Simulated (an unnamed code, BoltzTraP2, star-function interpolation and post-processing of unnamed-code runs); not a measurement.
# Band filling, carrier mass and thermopower of degenerate p-type 3R-MoS₂ at 10²⁰ holes per cm³

A contact to heavily doped p-type MoS₂ is designed around the position of the Fermi level, and a thermopower measurement is often the quickest check of the doping. Both depend on how far the holes fill the valence band. We work this out for the 3R polytype, the layered phase with space group R3m and one MoS₂ layer per primitive cell.

## Filling one valley

Let $E$ be the depth below the valence-band edge, so that hole energies are positive. In a parabolic valley the surfaces of constant energy are ellipsoids. Rescaling the axes turns them into spheres, with the geometric-mean mass $m_d=(m_lm_t^2)^{1/3}$. With two spin states and $g$ equivalent valleys, a hole density $p$ at $T=0$ fills the sphere up to

$$k_F=\left(\frac{3\pi^2p}{g}\right)^{1/3},\qquad E_0=\frac{\hbar^2k_F^2}{2m_d}.$$

At finite temperature the number of states down to depth $E$, $N(E)\propto E^{3/2}$, is averaged over the thermal window $-\partial f/\partial E$. The Sommerfeld expansion of such an average is

$$\int h(E)\left(-\frac{\partial f}{\partial E}\right)dE=h(\mu)+\frac{\pi^2}{6}(k_BT)^2h''(\mu)+\frac{7\pi^4}{360}(k_BT)^4h''''(\mu)+\dots$$

Setting $h=N$, holding $p$ fixed and solving for $\mu$ gives, with $x=k_BT/E_0$,

$$\mu=E_0\left[1-\frac{\pi^2}{12}x^2-\frac{\pi^4}{80}x^4-\dots\right].$$

The worked example stops at the $x^2$ term.

## Thermopower and conductivity mass

For carriers of charge $q=+e$, the Boltzmann equation in the relaxation-time approximation gives

$$S=\frac{1}{qT}\,\frac{\int\sigma(E)(E-\mu)(-\partial f/\partial E)\,dE}{\int\sigma(E)(-\partial f/\partial E)\,dE}.$$

Its leading term is Mott's formula, $S=(\pi^2/3)(k_B^2T/q)\,d\ln\sigma/dE$. A parabolic band with constant relaxation time $\tau$ has $\sigma(E)\propto E^{3/2}$. Applying the expansion above to both integrals, and inserting $\mu$, yields

$$S=\frac{\pi^2}{2}\frac{k_B}{q}\,x\left[1-\frac{\pi^2}{10}x^2+\dots\right].$$

Mott's formula keeps only the 1 in the bracket.

The conductivity, averaged over directions, contains the mean inverse mass, so the conductivity mass is the harmonic mean $m_c=3/(1/m_l+2/m_t)$.

## When the band is not a parabola

Kane's form $E(1+\alpha E)=\hbar^2k^2/2m_d$ describes a band that flattens with depth when $\alpha>0$. It gives

$$E_F=\frac{\sqrt{1+4\alpha E_0}-1}{2\alpha}\approx E_0(1-\alpha E_0),$$

while the velocity mass $\hbar k/v$ at the Fermi level grows by the factor $1+2\alpha E_F$. To first order, the mass therefore rises by twice the fraction by which the Fermi energy falls. The example takes $\alpha=0$; this relation will help to read the result.

## The numbers for 3R-MoS₂

The valence-band maximum lies at T, where the stacking axis meets the zone boundary. There is one such valley, and its computed masses are nearly isotropic.

| quantity | symbol | value | unit | origin |
| --- | --- | --- | --- | --- |
| temperature | $T$ | 300 | K | chosen condition |
| hole density | $p$ | 1.00×10²⁰ | cm⁻³ | chosen condition |
| longitudinal mass of the valence valley at the T point | $m_l$ | 0.818 | m₀ | computed [1] |
| transverse mass (twofold) of the valence valley at the T point | $m_t$ | 0.846 | m₀ | computed [1] |
| number of equivalent valleys | $g$ | 1 | – | computed [1] |

[1] Computed: unnamed code, DFT PBEsol, scalar-relativistic, plane waves, PAW.

Constants: $k_B$ = 8.6173×10⁻⁵ eV/K; $\hbar^2/2m_0$ = 3.81 eV Å².

The thermal energy is

$$k_BT=8.6173\times10^{-5}\ \text{eV/K}\times300\ \text{K}=0.02585\ \text{eV}.$$

The density-of-states mass is

$$m_d=(0.818\times0.846^2)^{1/3}\,m_0=0.837\,m_0.$$

With $1\ \text{cm}^{-3}=10^{-24}\ \text{Å}^{-3}$, the Fermi wave number is

$$k_F=\left(3\pi^2\times1.00\times10^{20}\times10^{-24}\ \text{Å}^{-3}\right)^{1/3}=0.1436\ \text{Å}^{-1}.$$

The Fermi energy at $T=0$ follows as

$$E_0=\frac{3.81\ \text{eV Å}^2\times(0.1436\ \text{Å}^{-1})^2}{0.837}=0.09387\ \text{eV}.$$

This is only 3.6 times $k_BT$, so the gas is degenerate, but not deeply. At 300 K the chemical potential lies at

$$\mu=0.09387\ \text{eV}-\frac{\pi^2}{12}\,\frac{(0.02585\ \text{eV})^2}{0.09387\ \text{eV}}=0.08802\ \text{eV}.$$

For the thermopower, $k_B/q$ is $8.6173\times10^{-5}$ V/K, or 86.173 μV/K:

$$S=\frac{\pi^2}{2}\times86.173\ \text{μV/K}\times\frac{0.02585}{0.09387}=117\ \text{μV/K}.$$

The conductivity mass is

$$m_c=\frac{3}{1/0.818+2/0.846}\,m_0=0.836\,m_0.$$

## Against the full band

The reference is a Boltzmann calculation with the full PBEsol band structure, also with rigid bands and constant $\tau$. It tests the parabola and the truncated expansions, not the PBEsol masses.

| quantity | estimate | reference | unit | estimate less reference |
| --- | --- | --- | --- | --- |
| chemical potential from the band edge, parabolic | 0.08802 | 0.08570 (a) | eV | +0.0023 (+2.7 %) |
| conductivity mass ne²τ/σ | 0.836 | 0.864 (a) | m₀ | −0.028 (−3.2 %) |
| thermopower, parabolic | 117 | 108 (a) | μV/K | +9.0 (+8.3 %) |

(a) Full calculation: star-function interpolation and post-processing of unnamed-code runs, DFT PBEsol, scalar-relativistic, plane waves, PAW.

The thermopower is 9 μV/K too high, and the derivation shows why. The first term dropped from Mott's formula lowers $S$ by the fraction $(\pi^2/10)x^2$, between 7 and 8 %, or roughly 9 μV/K. The miss comes mainly from the temperature expansion, not from the shape of the band.

The conductivity mass is about 3 % too small, which points to a band that flattens with depth. By the Kane relation, the Fermi energy should then fall by half that fraction, roughly 1.5 meV. The dropped $x^4$ term lowers $\mu$ by a further 0.7 meV or so. Together they account for nearly all of the 2.3 meV by which the estimate of $\mu$ is too high. The full band structure shows that the flattening does not come from the stacking axis: there the band stays close to its parabola, and even slightly steeper, well below the Fermi level. It belongs to directions away from that axis.

## What the real crystal may change

The hopping between layers depends on their spacing, and PBEsol has no proper account of the van der Waals attraction that helps to set it. The longitudinal mass is therefore the less certain one. Since $E_0\propto m_l^{-1/3}$, an error of 20 % in $m_l$ moves the Fermi level by about 6 meV, more than the parabola costs.

Spin–orbit coupling, absent from these scalar-relativistic bands, splits the valence band at the corners K of the layer's hexagonal zone and raises its upper branch. Without the coupling, the band at K lies below its top at T by several times the depth to which the holes fill it. Holes would reach K only if the coupling raised the branch there, relative to T, by most of that distance. The shift itself is not calculated here, but so wide a separation gives no reason to expect holes at K at this density. Dopants can also smear the band edge or form an impurity band, which a rigid band excludes.

## Using the result

At this density the Fermi level lies about 0.09 eV inside the valence band, with a carrier mass of 0.84 $m_0$ at the band edge, about 0.86 $m_0$ in the full band at this filling, and a thermopower of a little over 0.1 mV/K at constant $\tau$.

For the band diagram of a contact, an error of 10 meV in the filling is usually harmless, because the barrier itself is seldom known so well. Since $E_0\propto p^{2/3}$, a 10 % error in the hole density costs about 6 meV.

In optics, the filling raises the threshold of the indirect transition from T. A phonon supplies the momentum, so no dispersion of the conduction band has to be added, but the narrowing of the gap by doping must be subtracted and can be of similar size. The strong direct absorption at K is not blocked by holes at T.

Thermopower is a less forgiving gauge of doping. If $\tau\propto E^r$, then $\sigma(E)\propto E^{r+3/2}$ and Mott's formula gives $S\propto r+3/2$. Acoustic-phonon scattering ($r=-1/2$) reduces $S$ by a third, while ionised-impurity scattering in its simplest form ($r=3/2$) doubles it. Because $p\propto S^{-3/2}$ at fixed mass and scattering law, a factor of two in $S$ becomes nearly a factor of three in the inferred density. A Hall measurement should fix the density first; the thermopower then tests the mass and the scattering together.

Wall times in the study that this comes from, which may hold more runs than are used here (PBEsol, MoS2, 3 atoms), all on 2 threads of Intel Xeon Platinum 8375C at 2.90GHz (Ice Lake), shared host:

| program | run | k-mesh | cutoff | dense mesh | runs | wall time |
| --- | --- | --- | --- | --- | --- | --- |
| unnamed code | cell relaxation | 12×12×12 | 420 eV | – | 2 | 17 to 62 s each |
| unnamed code | SCF, dense-mesh levels and bands, from a saved state | 12×12×12 | 420 eV | 18×18×18 | 1 | 27 s |
| unnamed code | SCF and states at listed k-points, from a saved state | 12×12×12 | 420 eV | – | 1 | 14 s |
| BoltzTraP2 | BoltzTraP2 interpolation and integration | – | – | 18×18×18 | 1 | 8.1 s |

[Starting structures of one or more of these runs were taken from the Crystallography Open Database.]
